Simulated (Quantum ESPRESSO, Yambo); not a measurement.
# Quasiparticle gap of ZrS2 (P-3m1) in Yambo, part 2 of 3

Aim: the G0W0 gap of ZrS2 (P-3m1) on PBE, step by step.

Quantum ESPRESSO 7.5 and Yambo 5.3.0; PBE and many-body steps on it, plane waves. Known limits of the many-body steps: not at the basis limit; no spin-orbit coupling.

So far. Step 2 (Ground state): The gap is indirect, with the least direct gap 0.56 eV higher. Step 3 (Bands along the symmetry lines): The gap is 1.023 eV, −0.046 eV from the run before at this level.

### 4. Empty states on the mesh, 6×6×4 mesh, 309 bands

Level of this step: DFT, PBE, plane waves, norm-conserving pseudopotentials (Quantum ESPRESSO).

The sums over transitions need many empty states on a uniform mesh; this step solves for them.

Input file pw.in:

```
&control
  calculation = 'nscf'
  prefix = 'x'
  outdir = 'o'
  pseudo_dir = 'pseudo'
/
&system
  ibrav = 0
  nat = 3
  ntyp = 2
  ecutwfc = 58.0
  nbnd = 309
  force_symmorphic = .true.
/
&electrons
  conv_thr = 1e-9
  electron_maxstep = 80
  diago_full_acc = .true.
  diago_thr_init = 5e-6
/
ATOMIC_SPECIES
  Zr 91.224 Zr.upf
  S 32.06 S.upf
CELL_PARAMETERS angstrom
  3.6913825498 0.0000000000 0.0000000000
  -1.8456912749 3.1968310632 0.0000000000
  0.0000000000 0.0000000000 6.0410770100
ATOMIC_POSITIONS crystal
  Zr 0.0000000000 0.0000000000 0.0000000000
  S 0.6666666667 0.3333333333 0.7620900300
  S 0.3333333333 0.6666666667 0.2379099700
K_POINTS automatic
  6 6 4 0 0 0
```

Run with:

```sh
> OMP_NUM_THREADS=1 mpirun -n 4 pw.x -nk 4 -in pw.in > pw.out
```

Log:

```text
[banner, memory and clock lines left out]
Program PWSCF v.7.5 starts

     Atomic positions and unit cell read from directory:
     o/x.save/

     Message from routine setup:
     using ibrav=0 with symmetry is DISCOURAGED, use correct ibrav instead

     G-vector sticks info

     bravais-lattice index     =            0
     lattice parameter (alat)  =       6.9757  a.u.
     unit-cell volume          =     481.0827 (a.u.)^3
     number of atoms/cell      =            3
     number of atomic types    =            2
     number of electrons       =        24.00
     number of Kohn-Sham states=          309
     kinetic-energy cutoff     =      58.0000  Ry
     charge density cutoff     =     232.0000  Ry
     Exchange-correlation= PBE
                           (   1   4   3   4   0   0   0)

     celldm(1)=   6.975702  celldm(2)=   0.000000  celldm(3)=   0.000000
     celldm(4)=   0.000000  celldm(5)=   0.000000  celldm(6)=   0.000000

     crystal axes: (cart. coord. in units of alat)
               a(1) = (   1.000000   0.000000   0.000000 )
               a(2) = (  -0.500000   0.866025   0.000000 )
               a(3) = (   0.000000   0.000000   1.636535 )

     reciprocal axes: (cart. coord. in units 2 pi/alat)
               b(1) = (  1.000000  0.577350 -0.000000 )
               b(2) = (  0.000000  1.154701  0.000000 )
               b(3) = (  0.000000 -0.000000  0.611047 )
     Pseudo is Norm-conserving + core correction, Zval = 12.0
     Generated using ONCVPSP code by D. R. Hamann
     Using radial grid of 1622 points,  6 beta functions with:
     Pseudo is Norm-conserving + core correction, Zval =  6.0
     Generated using ONCVPSP code by D. R. Hamann
     Using radial grid of 1146 points,  6 beta functions with:
     Zr               12.00    91.22400     Zr( 1.00)
     S                 6.00    32.06000     S ( 1.00)

     12 Sym. Ops., with inversion, found

   Cartesian axes

     site n.     atom                  positions (alat units)
         1        Zr     tau(   1) = (   0.0000000   0.0000000   0.0000000  )
         2        S      tau(   2) = (   0.5000000   0.2886751   1.2471871  )
         3        S      tau(   3) = (  -0.0000000   0.5773503   0.3893480  )

     number of k points=    24
                       cart. coord. in units 2pi/alat
        k(    1) = (   0.0000000   0.0000000   0.0000000), wk =   0.0138889
        k(    2) = (   0.0000000   0.0000000   0.1527618), wk =   0.0277778
        k(    3) = (   0.0000000   0.0000000  -0.3055235), wk =   0.0138889
[...]
[... 12 further rows ...]
        k(   23) = (   0.0000000   0.3849002  -0.1527618), wk =   0.0833333
        k(   24) = (  -0.1666667   0.4811252  -0.1527618), wk =   0.1666667

     Dense  grid:    28651 G-vectors     FFT dimensions: (  36,  36,  60)

     The potential is recalculated from file :
     o/x.save/charge-density

     Starting wfcs are   18 randomized atomic wfcs +  291 random wfcs

     Band Structure Calculation

     End of band structure calculation

          k = 0.0000 0.0000 0.0000 (  3633 PWs)   bands (ev):

   -42.5191 -20.5768 -20.4289 -20.4289  -6.0855  -4.6907   2.2840   3.7141
     3.7141   6.3994   6.3994   6.4410   8.0688   8.0688   8.9109  11.4832
    11.4832  12.2539  12.3868  16.0600  16.0600  18.1980  19.2699  20.3832
[...]
[... 27 further rows ...]
[...]
144.0137 144.4280 144.6054 144.6054 144.8859

          k = 0.0000 0.0000 0.1528 (  3598 PWs)   bands (ev):

[...]
[... 27 further rows ...]
[...]
144.1933 144.7557 146.2090 146.2090 146.5457

          k = 0.0000 0.0000-0.3055 (  3616 PWs)   bands (ev):

[...]
52.2101  52.2101  52.7118  52.8142  52.8142  53.5921  53.8498  55.7779
     [... 27 further rows ...]
   140.4545 140.4545 141.1473 141.9946 141.9946 143.9689 143.9689 143.9785
   143.9785 144.5576 144.6833 144.8702 144.8702

          k = 0.0000 0.1925 0.0000 (  3585 PWs)   bands (ev):

     [... further k-points ...]

     highest occupied, lowest unoccupied level (ev):     6.4410    7.5104

     XML data file, pseudopotentials, collected wavefunctions
```

The job ended after 96 s (4 MPI ranks of Arm Neoverse V1, shared host; peak memory 0.61 GiB; 6.4 min of CPU time).

This step gave:

- gap: 1.069 eV
- k of the valence top: 0, 0, 0
- k of the conduction bottom: 0, -0.5, -0.5
- least direct gap: 1.628 eV
- k points computed: 24
- lowest point of the top converged band, above the valence top: 138.1203 eV

On this mesh the gap is 1.069 eV.

### 5. Conversion and set-up

This step: Yambo 5.3.0; conversion and set-up on PBE, plane waves, norm-conserving pseudopotentials.

The states are converted to the many-body program's format and the q mesh is built.

Run with:

```sh
> (cd o/x.save; p2y > p2y.log; mv SAVE ../..); yambo > setup.log
```

Log:

```text
 Yambo, version 5.3.0

 [02] CORE Variables Setup
 =========================

  [02.01] Unit cells
  ==================

  Cell kind             :  HCP
  Atoms in the cell     :  Zr  S
  number of Zr atoms    :  1
  number of S  atoms    :  2

  List of atomic masses
  Mass of Zr    :  91.22400
  Mass of S     :  32.06000

  List of atomic coordinates    : [cc]
  Zr1       :  0.000000  0.000000  0.000000  order 1
  S1       :  3.487851  2.013712  8.700005  order 2
  S2       : -0.34879E-09   4.0274       2.7160      order 3

  Alat factors          :   6.97570   6.04114  11.41598 [a.u.]
  Direct lattice volume :  481.0827 [a.u.]
  Direct lattice vectors:  A[ 1 ]  A[ 2 ]  A[ 3 ]
   A[ 1 ]:  1.000000  0.000000  0.000000  [iru]
   6.975702  0.000000  0.000000  [cc]
   A[ 2 ]: -0.500000  1.000000  0.000000  [iru]
  -3.487851  6.041135  0.000000  [cc]
   A[ 3 ]:  0.000000  0.000000  1.000000  [iru]
    0.00000   0.00000  11.41598  [cc]

  Recip. lattice volume :  0.515608 [a.u.]
  Recip. lattice vectors:  B[ 1 ]  B[ 2 ]  B[ 3 ]
   B[ 1 ]:  1.000000  0.500000  0.000000  [iku]
   0.900724  0.520033 -0.000000  [cc]
   B[ 2 ]:  0.000000  1.000000  0.000000  [iku]
   0.000000  1.040067  0.000000  [cc]
   B[ 3 ]:  0.000000  0.000000  1.000000  [iku]
   0.000000 -0.000000  0.550385  [cc]

  [02.02] Symmetries
  ==================

  Inversion symmetry    : yes
  Spatial inversion     : yes
  Inversion index       :   7
  K-space Time-reversal : no
  Magnetic symmetries   : no
  Group table correct   : yes
  Symmetries units      :  [cc]

   [S  1]:   1.0000       0.0000       0.0000     -0.49335E-17   1.0000       0.0000       0.0000       0.0000       1.0000
   [S  2]:   1.0000       0.0000       0.0000     -0.49335E-17  -1.0000       0.0000       0.0000       0.0000      -1.0000
   [S  3]: -0.500000  0.866025  0.000000 -0.866025 -0.500000  0.000000  0.000000  0.000000  1.000000
[...]
[S 11]:  0.500000  0.866025  0.000000  0.866025 -0.500000  0.000000  0.000000  0.000000  1.000000
   [S 12]:  0.500000 -0.866025  0.000000 -0.866025 -0.500000  0.000000  0.000000  0.000000  1.000000

  [02.03] Reciprocal space
  ========================

  nG shells         :  1393
  nG charge         :  28651
  nG WFs            :   4537
  nC WFs            :   3633
  G-vecs. in first 80 shells:  [ Number ]
     1    3    9   11   23   35   37   43   55
    67   73   85   97   99  111  123  135  147
   159  161  185  197  209  233  245  251  263
[...]
941   953   965   989   991  1003  1015  1039
  ...
  Shell energy in first 80 shells:  [ mHa ]
[...]
9238.71      9259.76      9454.70      9585.11      9693.56      10017.1      10234.4      10276.5      10277.0
    10320.5      10428.0      10817.9      10882.4      11077.3      11207.7      11316.2      11358.3      11509.7
[...]
K [14]         [rlu]:  0.166667  0.166667  0.250000
         WF components:   3605
  [... 9 further k-points ...]
  K [24]         [rlu]: -0.166667  0.500000 -0.250000
         WF components:   3584

  [02.05] Energies & Occupations
  ==============================

  [X] === General ===
  [X] Electronic Temperature                        :  0.000000  0.000000 [eV K]
  [X] Bosonic    Temperature                        :  0.000000  0.000000 [eV K]
  [X] Finite Temperature mode                       : no
  [X] El. density                                   :  0.33666E+24 [cm-3]
  [X] Fermi Level                                   :  6.440968 [eV]

  [X] === Gaps and Widths ===
  [X] Conduction Band Min                           :  1.069428 [eV]
  [X] Valence Band Max                              :  0.000000 [eV]
  [X] Filled Bands                                  :  12
  [X] Empty Bands                                   :   13  309
  [X] Direct Gap                                    :  1.627830 [eV]
  [X] Direct Gap localized at k                     :  1
  [X] Indirect Gap                                  :  1.069428 [eV]
  [X] Indirect Gap between kpts                     :   1  12
  [X] Last valence band width                       :  1.702108 [eV]
  [X] 1st conduction band width                     :  1.263477 [eV]

  E @ K [ 1]:  [eV]
  -48.96003 -27.01775 -26.86983 -26.86983 -12.52645 -11.13167  -4.15692  -2.72686
[...]
occ @ K [ 1]
[...]
E @ K [ 2]:  [eV]
[...]
occ @ K [ 2]
[...]
E @ K [ 3]:  [eV]
[...]
occ @ K [ 3]
[...]
E @ K [ 8]:  [eV]
[...]
occ @ K [ 8]
[...]
E @ K [ 9]:  [eV]
[...]
occ @ K [ 9]
[...]
E @ K [10]:  [eV]
[...]
occ @ K [10]
[...]
E @ K [11]:  [eV]
[...]
occ @ K [11]
[...]
E @ K [12]:  [eV]
[...]
occ @ K [12]
[...]
E @ K [13]:  [eV]
[...]
occ @ K [13]
[...]
E @ K [14]:  [eV]
[...]
occ @ K [14]
[...]
[... 9 further k-points ...]
  E @ K [24]:  [eV]
[...]
occ @ K [24]
[...]
2.000000  2.000000  2.000000  2.000000  0.000000  0.000000  0.000000  0.000000
   0.000000  0.000000  0.000000  0.000000  0.000000  0.000000  0.000000  0.000000

 [03] Transferred momenta grid and indexing
 ==========================================

 IBZ Q-points                                      :  24
 BZ  Q-points                                      :  144

 K/Q-points units:
 rlu = crystal or reduced units; cc = cartesian coordinates; iku = interal k-units

 Q [ 1]         [rlu]:  0.000000  0.000000  0.000000
 Q [ 2]         [rlu]:  0.000000  0.000000  0.250000
 Q [ 3]         [rlu]:  0.000000  0.000000 -0.500000
[...]
Q [ 8]         [rlu]: -0.18989E-17  0.33333      0.25000
 Q [ 9]         [rlu]: -0.18989E-17  0.33333     -0.50000
 Q [10]         [rlu]:  0.28483E-17 -0.50000       0.0000
     [... 12 further rows ...]
 Q [23]         [rlu]: -0.18989E-17  0.33333     -0.25000
 Q [24]         [rlu]: -0.166667  0.500000 -0.250000

  [03.01] X indexes
  =================

   [03.01.01] Sigma indexes
   ========================

 [06] Game Over & Game summary
```

(Continued in part 3 of 3.)

[Paths, hosts, dates, memory and timing lines, banners, echoed tables and standing remarks are left out of the program output.]

[Logs are printed without paths, hosts, clocks, repeated set-up lines and the standing remarks that a program may print on its own settings, such as how far it seeks lower states.]

[Runs of the session that timed out or met a known fault of the program may be left out.]

[Hosts, paths, dates, database ids (printed as entryN), source tags and the programs' standing remarks are cut or masked in the printed files.]
